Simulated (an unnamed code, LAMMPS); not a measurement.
**Which site? N in place of O in glassy 52SiO2-24B2O3-12Na2O-12CaO (mol %) (84 atoms)**

At which site of glassy 52SiO2-24B2O3-12Na2O-12CaO (mol %) (84 atoms) does N in place of O cost least, and what about the site decides it?

Main program and level: unnamed code; Kohn-Sham DFT, PBE, PAW (set soft_2), plane waves.

### Step 1. Set-up

The cell holds 84 atoms: 13 Si, 12 B, 6 Na, 3 Ca and 50 O. Cell: a = 9.836 Å, b = 9.836 Å, c = 9.836 Å, α = 90.0°, β = 90.0°, γ = 90.0°. 84 atoms (13 Si, 12 B, 6 Na, 3 Ca, 50 O) placed at random at 2.3 g/cm³, melted at 3000 K for 20 ps at fixed volume with the Buckingham and Coulomb pair potential of Guillot and Sator (Geochim. Cosmochim. Acta 71, 1249 (2007)) with the boron terms of Wang et al. (J. Non-Cryst. Solids 498, 294 (2018)). Quenched from 3000 K to 300 K at 50 K/ps and fixed volume, held 10 ps at zero pressure.

What the set-up can't give: The quench rate of 50 K/ps is orders of magnitude faster than experiment, which tends to freeze in extra defects. The starting topology of bonds comes from the classical model, and needn't be the one that DFT or experiment would give. The Brillouin zone is sampled at Γ only, in a cell whose shortest periodic width is 10 Å.

### Step 2. Single point at the start

The forces at the start show how far the geometry lies from a minimum of this functional.

input.yaml reads:

```yaml
crystal:
  lattice:
    - [9.83552, 0.0, 0.0]
    - [0.0, 9.83552, 0.0]
    - [0.0, 0.0, 9.83552]
  atoms:
    - { symbol: Si, position: [0.61022, 0.10022, 0.41273] }
    - { symbol: Si, position: [0.51739, 0.79069, 0.76804] }
    - { symbol: Si, position: [0.11754, 0.56331, 0.64095] }
    - { symbol: Si, position: [0.43495, 0.55957, 0.1272] }
    - { symbol: Si, position: [0.87589, 0.27339, 0.45148] }
    - { symbol: Si, position: [0.51037, 0.13988, 0.05635] }
    - { symbol: Si, position: [0.23174, 0.15189, 0.23691] }
    - { symbol: Si, position: [0.19226, 0.95625, 0.49552] }
    - { symbol: Si, position: [0.81689, 0.43421, 0.71001] }
    - { symbol: Si, position: [0.87918, 0.30405, 0.98959] }
    - { symbol: Si, position: [0.51911, 0.52003, 0.66797] }
    - { symbol: Si, position: [0.55909, 0.82573, 0.08001] }
    - { symbol: Si, position: [0.96684, 0.54523, 0.29137] }
    - { symbol: B, position: [0.5523, 0.36867, 0.41742] }
    - { symbol: B, position: [0.03292, 0.136, 0.65079] }
    - { symbol: B, position: [0.72812, 0.77928, 0.579] }
    - { symbol: B, position: [0.65356, 0.37572, 0.16272] }
    - { symbol: B, position: [0.40846, 0.26549, 0.81551] }
    - { symbol: B, position: [0.81993, 0.68701, 0.06571] }
    - { symbol: B, position: [0.9681, 0.05646, 0.10756] }
    - { symbol: B, position: [0.99635, 0.77346, 0.49482] }
    - { symbol: B, position: [0.13455, 0.28451, 0.86241] }
    - { symbol: B, position: [0.46448, 0.04174, 0.66505] }
    - { symbol: B, position: [0.23577, 0.45116, 0.29829] }
    - { symbol: B, position: [0.26551, 0.61949, 0.89584] }
    - { symbol: Na, position: [0.19495, 0.79898, 0.18022] }
    - { symbol: Na, position: [0.01535, 0.85789, 0.82146] }
    - { symbol: Na, position: [0.04786, 0.56542, 0.98512] }
    - { symbol: Na, position: [0.2545, 7.0e-05, 0.88024] }
    - { symbol: Na, position: [0.78806, 0.93874, 0.86171] }
    - { symbol: Na, position: [0.70724, 0.15726, 0.73635] }
    - { symbol: Ca, position: [0.8205, 0.86474, 0.31753] }
    - { symbol: Ca, position: [0.27055, 0.25449, 0.52889] }
    - { symbol: Ca, position: [0.43017, 0.68127, 0.42726] }
    - { symbol: O, position: [0.93868, 0.39766, 0.36525] }
    - { symbol: O, position: [0.36092, 0.13265, 0.12997] }
    - { symbol: O, position: [0.05815, 0.88595, 0.4273] }
    - { symbol: O, position: [0.00503, 0.19676, 0.51836] }
    - { symbol: O, position: [0.04606, 0.32828, 0.96619] }
    - { symbol: O, position: [0.71118, 0.76908, 0.10625] }
    - { symbol: O, position: [0.12595, 0.53324, 0.24656] }
    - { symbol: O, position: [0.15805, 0.04224, 0.6315] }
    - { symbol: O, position: [0.86008, 0.68993, 0.92987] }
    - { symbol: O, position: [0.55466, 0.98446, 0.0511] }
    - { symbol: O, position: [0.2341, 0.07079, 0.37694] }
    - { symbol: O, position: [0.86255, 0.81782, 0.55107] }
    - { symbol: O, position: [0.275, 0.26576, 0.87539] }
    - { symbol: O, position: [0.66797, 0.81012, 0.70374] }
    - { symbol: O, position: [0.59408, 0.96338, 0.32646] }
    - { symbol: O, position: [0.32909, 0.54748, 0.99802] }
    - { symbol: O, position: [0.09309, 0.72389, 0.5989] }
    - { symbol: O, position: [0.8739, 0.14218, 0.04082] }
    - { symbol: O, position: [0.60337, 0.23919, 0.13941] }
    - { symbol: O, position: [0.44733, 0.66058, 0.6981] }
    - { symbol: O, position: [0.07374, 0.24617, 0.74086] }
    - { symbol: O, position: [0.81198, 0.35134, 0.84902] }
    - { symbol: O, position: [0.94003, 0.91928, 0.11126] }
    - { symbol: O, position: [0.23507, 0.75515, 0.92819] }
    - { symbol: O, position: [0.92295, 0.06302, 0.71063] }
    - { symbol: O, position: [0.51016, 0.23062, 0.41562] }
    - { symbol: O, position: [0.8895, 0.6191, 0.16739] }
    - { symbol: O, position: [0.57749, 0.48241, 0.09809] }
    - { symbol: O, position: [0.35883, 0.50933, 0.26998] }
    - { symbol: O, position: [0.20962, 0.49532, 0.52025] }
    - { symbol: O, position: [0.64872, 0.40148, 0.31716] }
    - { symbol: O, position: [0.50789, 0.45746, 0.5133] }
    - { symbol: O, position: [0.78688, 0.3247, 0.58692] }
    - { symbol: O, position: [0.45566, 0.7263, 0.17228] }
    - { symbol: O, position: [0.18993, 0.55239, 0.79228] }
    - { symbol: O, position: [0.33244, 0.8737, 0.51106] }
    - { symbol: O, position: [0.57886, 0.04962, 0.57726] }
    - { symbol: O, position: [0.40536, 0.16885, 0.68951] }
    - { symbol: O, position: [0.50791, 0.20135, 0.90765] }
    - { symbol: O, position: [0.65773, 0.7191, 0.47338] }
    - { symbol: O, position: [0.9614, 0.49994, 0.67738] }
    - { symbol: O, position: [0.45714, 0.396, 0.76154] }
    - { symbol: O, position: [0.77066, 0.1544, 0.3956] }
    - { symbol: O, position: [0.44548, 0.93389, 0.75564] }
    - { symbol: O, position: [0.22618, 0.3093, 0.28838] }
    - { symbol: O, position: [0.95628, 0.65938, 0.40732] }
    - { symbol: O, position: [0.09665, 0.10683, 0.15793] }
    - { symbol: O, position: [0.67887, 0.53104, 0.70577] }
    - { symbol: O, position: [0.52664, 0.75508, 0.92531] }
    - { symbol: O, position: [0.79742, 0.3742, 0.11521] }
kpoints:
  mp_grid: { grid: [1, 1, 1] }
hamiltonian:
  xc: pbe
scf:
  occupations: { method: fermi_dirac, width: 0.025 }
output:
  forces: true
```

The run is started by

```sh
$ dft run input.yaml --threads 4 --pin off --max-ram 8192MiB --backend cpu --events-out ev --progress --plain --runs-dir out
```

Numbers of over 12 decimals in the logs are rounded to 6 here.

The log of the run:

```text
Engine: dft, aarch64-unknown-linux-gnu
Pseudopotentials: kind: paw
Pseudopotential: Si, paw, valence charge 4, recommended cutoff 420 eV (normal), Si.paw
Pseudopotential: B, paw, valence charge 3, recommended cutoff 420 eV (normal), B.paw
Pseudopotential: Na, paw, valence charge 9, recommended cutoff 420 eV (normal), Na.paw
Pseudopotential: Ca, paw, valence charge 10, recommended cutoff 420 eV (normal), Ca.paw
Pseudopotential: O, paw, valence charge 6, recommended cutoff 420 eV (normal), O.paw
[... 5 lines on functional and potentials left out ...]
Crystal: 84 atoms, lattice volume = 951.463 Å³
Basis set: ecut = 420 eV, 18805 PW (Γ), exchange–correlation on 144×144×144 points (8 copies of the dense FFT grid, shifted against one another)
Bands: 320, of which v1, the nominal top of the filled ones, is band 236 counted from 1 (235 counted from 0)
Symmetry: 1 space group operations
Space group: P1 (ITA 1), of the structure as read, at distance tolerance 9.8e-5 Å
k-points: 1
[... 11 lines on functional and potentials left out ...]
Initial density: superposition of atomic densities (neutral atoms: chi_scale 0, normalization atom), corrected by the library's trained network
Initial wavefunctions: pseudopotential atomic-orbital guess
Functional: x = pbe(κ = 0.804, μ = 0.219515), c = pbe(β = 0.066725)
SCF iter   1: F=—  HF=-52955.106656 eV  |F-HF|=—  |Δ(HF+E_count)|=         —  Δρ=4.24e-3  dr2=2.75e-1  ethr=1.77e-3  ⟨swp⟩=7.0  Hψ=1546  notcnv=0  defer=48
preconditioner: auto → Resta (q_TF=auto, 2.427 Å⁻¹)  ε∞=3.2  [insulator: Δε(μ)=2.844 eV  Ē_g=17.344 eV  σ=0.025 eV  W_gap=1.00  n_scr=250 (ndim 8)  ℏωp=25.7 eV  f_vac=0.084  D(μ)=0.00/eV (n_scr^D=0)  ε∞_Penn≈3.2]
SCF iter   2: F=—  HF=-52955.054863 eV  |F-HF|=—  |Δ(HF+E_count)|=   5.18e-2  Δρ=2.31e-3  dr2=5.61e-2  ethr=5.82e-5  ⟨swp⟩=2.0  Hψ=525  notcnv=0  defer=78
SCF iter   3: F=—  HF=-52955.045604 eV  |F-HF|=—  |Δ(HF+E_count)|=   9.26e-3  Δρ=9.05e-4  dr2=1.78e-2  ethr=1.19e-5  ⟨swp⟩=2.0  Hψ=399  notcnv=0  defer=31
automatic band count: iteration 3 solves 273 bands in place of 320: the levels show a gap, and the empty bands left out lie too high to hold charge; the band table lists the bands solved (type scf.n_extra_bands for more)
SCF iter   4: F=—  HF=-52955.041592 eV  |F-HF|=—  |Δ(HF+E_count)|=   4.01e-3  Δρ=3.71e-4  dr2=1.45e-3  ethr=3.77e-6  ⟨swp⟩=3.0  Hψ=469  notcnv=0  defer=31
SCF iter   5: F=—  HF=-52955.041523 eV  |F-HF|=—  |Δ(HF+E_count)|=   6.83e-5  Δρ=2.07e-4  dr2=3.62e-4  ethr=3.08e-7  ⟨swp⟩=2.0  Hψ=479  notcnv=0  defer=31
SCF iter   6: F=—  HF=-52955.041525 eV  |F-HF|=—  |Δ(HF+E_count)|=   1.20e-6  Δρ=5.51e-5  dr2=2.79e-5  ethr=7.68e-8  ⟨swp⟩=2.0  Hψ=407  notcnv=0  defer=31
SCF iter   7: F=—  HF=-52955.042587 eV  |F-HF|=—  |Δ(HF+E_count)|=   1.06e-3  Δρ=2.82e-5  dr2=6.85e-6  ethr=5.90e-9  ⟨swp⟩=2.0  Hψ=477  notcnv=0  defer=31
SCF iter   8: F=—  HF=-52955.042589 eV  |F-HF|=—  |Δ(HF+E_count)|=   1.86e-6  Δρ=1.12e-5  dr2=1.10e-6  ethr=1.45e-9  ⟨swp⟩=2.0  Hψ=412  notcnv=0  defer=31
SCF iter   9: F=—  HF=-52955.042589 eV  |F-HF|=—  |Δ(HF+E_count)|=   4.79e-7  Δρ=3.33e-6  dr2=1.23e-7  ethr=2.33e-10  ⟨swp⟩=2.0  Hψ=404  notcnv=0  defer=31
SCF iter  10: F=-52955.042589 eV  HF=-52955.042589 eV  |F-HF|=1.12e-8  |Δ(HF+E_count)|=   1.36e-7  Δρ=2.36e-6  dr2=4.29e-8  ethr=2.12e-11  ⟨swp⟩=4.0  Hψ=898  notcnv=0
SCF 1 converged in 10 iterations: F = -52955.042589 eV  dr2 = 4.29e-8
  greatest PAW one-centre occupation: 0.999 electrons in one spin orbital (limit 2), on the Na atom at site 27 (counted from 0), in its partial waves of l = 0
SCF converged after 10 iterations
Free energy (F): -52955.042589 eV
Harris-Foulkes:  -52955.042589 eV  (|F-HF|=1.12e-8)
Internal energy: -52955.042589 eV  (E = F + TS)
E sigma→0 (E₀):  -52955.042589 eV
Fermi energy:    7.214262 eV
--- Per-component energies (eV) ---
  E_band       = -2881.429173
  E_kinetic    = 11612.858189
  E_local      = -32131.948219  (includes V_loc(G=0)·N_el)
  E_nonlocal   = 3733.766781
  E_hartree    = 11425.352972
  E_xc         = -5457.369693
  E_vxc        = -6614.061538  (∫ρ·V_xc dr)
  E_paw        = -19710.339680  (= ΣΔE_a)
  E_vpaw       = -2332.882152  (= ΣTr[D̂ρ^β])
  E_aug_tail   = 0.127430  (compensation charges beyond the density's cutoff)
  E_ewald      = -22427.490369
  E_smearing   = -0.000000  (= −TS)
  E_closure    = 0.000000  (closes the sum)
  Σ components = -52955.042589   (vs F -52955.042589, Δ=0.00e0)
--- Forces (eV/Å), atoms counted from 1 ---
  atom   1  Si     0.91201199    -2.29937441     0.59211691
  atom   2  Si     1.82187829    -0.28642250     0.21386063
  atom   3  Si    -1.03624600     0.52901102    -0.54898788
  atom   4  Si     0.52324870    -0.26180033    -1.63479540
  atom   5  Si    -0.72603998    -0.66076913     1.94496600
  atom   6  Si    -0.85961682     2.01375027     1.50123867
  atom   7  Si     0.32858672     0.37520511    -1.85480210
  atom   8  Si     1.26276833    -1.07229908     0.18967693
  atom   9  Si    -0.69087182     0.96105050    -1.98012115
  atom  10  Si     0.15510266    -1.00899116     2.04725810
  atom  11  Si     1.74105643    -5.15713209     2.02590010
  atom  12  Si     0.68541168    -2.37996066    -1.55177726
  atom  13  Si    -0.55422867    -0.23374196     2.16938766
  atom  14  B      2.83327455    -1.05104571    -2.94659641
[...]
atom  83  O      0.31764945     0.51348453     1.71367000
  atom  84  O      0.69107468     0.65018480    -0.57430003
  max |Σ_I F_I| component: 8.36e-5 eV/Å
```

It took 7.2 s on 4 threads of Arm Neoverse V2, shared host; peak memory 1.2 GiB.

Reading the cycles: dr2 is the Hartree energy of the density residual (eV), the measure of convergence; HF is the Harris–Foulkes estimate of the energy, which meets the free energy F at convergence.

The r.m.s. force at the start is 1.1 eV/Å.

### Step 3. Relaxation

The atoms are relaxed in the fixed cell, aiming at the force tolerance of the input.

input.yaml reads:

```yaml
crystal:
  lattice:
    - [9.83552, 0.0, 0.0]
    - [0.0, 9.83552, 0.0]
    - [0.0, 0.0, 9.83552]
  atoms:
    [... the 84 atom lines of step 2 ...]
kpoints:
  mp_grid: { grid: [1, 1, 1] }
hamiltonian:
  xc: pbe
scf:
  occupations: { method: fermi_dirac, width: 0.025 }
output:
  forces: true
relax:
  f_tol: 0.05
  max_steps: 120
```

The log of the run:

```text
[...]
Crystal: 84 atoms, lattice volume = 951.463 Å³
Basis set: ecut = 420 eV, 18805 PW (Γ), exchange–correlation on 144×144×144 points (8 copies of the dense FFT grid, shifted against one another)
Bands: 320, of which v1, the nominal top of the filled ones, is band 236 counted from 1 (235 counted from 0)
Symmetry: 1 space group operations
[...]
k-points: 1
[...]
SCF iter   1: F=—  HF=-52955.106656 eV  |F-HF|=—  |Δ(HF+E_count)|=         —  Δρ=4.24e-3  dr2=2.75e-1  ethr=1.77e-3  ⟨swp⟩=7.0  Hψ=1546  notcnv=0  defer=48
[...]
SCF iter   6: F=-52955.042580 eV  HF=-52955.042575 eV  |F-HF|=5.02e-6  |Δ(HF+E_count)|=   2.97e-6  Δρ=5.41e-5  dr2=2.70e-5  ethr=1.32e-8  ⟨swp⟩=3.0  Hψ=1029  notcnv=0
SCF 1 converged in 6 iterations: F = -52955.042580 eV  dr2 = 2.70e-5
[...]
relax step   1: F+E_penalty+E_count = -52955.04257970 eV  Δ(F+E_penalty+E_count) = +0.000e0 eV  max|allowed force component| = 5.157e0 eV/Å  Δτ_max = 0.0000 Å  (6 SCF iters, dr2 threshold 6.25e-5 eV, accepted)
[...]
relax step   2: F+E_penalty+E_count = -52958.73252752 eV  Δ(F+E_penalty+E_count) = -3.690e0 eV  max|allowed force component| = 3.805e0 eV/Å  Δτ_max = 0.1985 Å  (7 SCF iters, dr2 threshold 1.00e-4 eV, accepted)
[...]
relax step   3: F+E_penalty+E_count = -52960.70348850 eV  Δ(F+E_penalty+E_count) = -1.971e0 eV  max|allowed force component| = 1.369e0 eV/Å  Δτ_max = 0.1955 Å  (7 SCF iters, dr2 threshold 1.00e-4 eV, accepted)
relax step   4: F+E_penalty+E_count = -52961.36353321 eV  Δ(F+E_penalty+E_count) = -6.600e-1 eV  max|allowed force component| = 9.719e-1 eV/Å  Δτ_max = 0.2000 Å  (7 SCF iters, dr2 threshold 1.00e-4 eV, accepted)
relax step   5: F+E_penalty+E_count = -52961.78092168 eV  Δ(F+E_penalty+E_count) = -4.174e-1 eV  max|allowed force component| = 4.041e-1 eV/Å  Δτ_max = 0.1563 Å  (6 SCF iters, dr2 threshold 1.00e-4 eV, accepted)
relax step   6: F+E_penalty+E_count = -52961.97210959 eV  Δ(F+E_penalty+E_count) = -1.912e-1 eV  max|allowed force component| = 4.523e-1 eV/Å  Δτ_max = 0.2000 Å  (7 SCF iters, dr2 threshold 2.82e-5 eV, accepted)
relax step   7: F+E_penalty+E_count = -52962.09693931 eV  Δ(F+E_penalty+E_count) = -1.248e-1 eV  max|allowed force component| = 2.388e-1 eV/Å  Δτ_max = 0.0759 Å  (6 SCF iters, dr2 threshold 3.54e-5 eV, accepted)
relax step   8: F+E_penalty+E_count = -52962.13908136 eV  Δ(F+E_penalty+E_count) = -4.214e-2 eV  max|allowed force component| = 4.569e-1 eV/Å  Δτ_max = 0.2000 Å  (7 SCF iters, dr2 threshold 1.59e-5 eV, accepted)
relax step   9: F+E_penalty+E_count = -52962.13825142 eV  Δ(F+E_penalty+E_count) = +8.299e-4 eV  max|allowed force component| = 6.137e-1 eV/Å  Δτ_max = 0.2000 Å  (7 SCF iters, dr2 threshold 5.82e-5 eV, rejected (line search))
relax step  10: F+E_penalty+E_count = -52962.25247912 eV  Δ(F+E_penalty+E_count) = -1.134e-1 eV  max|allowed force component| = 1.293e-1 eV/Å  Δτ_max = 0.1000 Å  (9 SCF iters, accepted)
relax step  11: F+E_penalty+E_count = -52962.22573672 eV  Δ(F+E_penalty+E_count) = +2.674e-2 eV  max|allowed force component| = 1.832e-1 eV/Å  Δτ_max = 0.1000 Å  (9 SCF iters, rejected (line search))
[...]
relax step  12: F+E_penalty+E_count = -52962.26642443 eV  Δ(F+E_penalty+E_count) = -1.395e-2 eV  max|allowed force component| = 3.818e-2 eV/Å  Δτ_max = 0.0403 Å  (9 SCF iters, accepted)
SCF converged after 9 iterations
Free energy (F): -52962.266424 eV
[...]
Internal energy: -52962.266424 eV  (E = F + TS)
E sigma→0 (E₀):  -52962.266424 eV
Fermi energy:    6.953627 eV
[...]
--- Forces (eV/Å), atoms counted from 1 ---
  atom   1  Si     0.01805375     0.00226200    -0.00316391
  atom   2  Si    -0.00400254     0.01149843     0.00105296
  atom   3  Si    -0.01951838     0.00756160    -0.01946983
  atom   4  Si     0.02538051     0.01557190    -0.00113704
  atom   5  Si    -0.00431552     0.00214614    -0.00600864
  atom   6  Si    -0.00825884    -0.00786685    -0.01606348
  atom   7  Si     0.01290289    -0.01745391     0.01291679
  atom   8  Si     0.02532880    -0.01561535    -0.01888247
  atom   9  Si     0.01249174    -0.02056055    -0.01075033
  atom  10  Si    -0.00190995    -0.00403160    -0.00841500
  atom  11  Si    -0.00343998    -0.00617875    -0.00884585
  atom  12  Si    -0.00343108    -0.01996310    -0.00132814
  atom  13  Si    -0.01169826    -0.00495245     0.00594434
  atom  14  B      0.01264189    -0.02129927     0.01646962
[...]
atom  83  O     -0.01452747    -0.01009061     0.00805051
  atom  84  O      0.00856592    -0.00420050    -0.00151219
  max |Σ_I F_I| component: 9.12e-5 eV/Å
--- Relaxed structure (12 steps of the walk, 10 accepted, 0 SCFs on fresh bases) ---
  F+E_penalty+E_count = -52962.26642443 eV   max|allowed force component| = 3.818e-2 eV/Å
  atoms:
    - { symbol: Si, position: [0.598012, 0.110539, 0.415509] }
    - { symbol: Si, position: [0.544841, 0.787455, 0.760768] }
    - { symbol: Si, position: [0.110211, 0.559745, 0.658118] }
    - { symbol: Si, position: [0.435192, 0.569199, 0.111208] }
[...]
- { symbol: O, position: [0.795311, 0.384749, 0.093809] }
```

Elapsed: 74 s, on 4 threads; peak memory 1.2 GiB; 4.6 min of CPU time.

The relaxation converged after 12 steps, 7.22 eV below its start, with a largest force component of 0.038 eV/Å.

[end of part 1 of 3]

[Logs are printed without paths, hosts, clocks, repeated set-up lines and the standing remarks that a program may print on its own settings, such as how far it seeks lower states.]

[Hosts, paths, dates, database ids (printed as entryN), source tags and the programs' standing remarks are cut or masked in the printed files.]
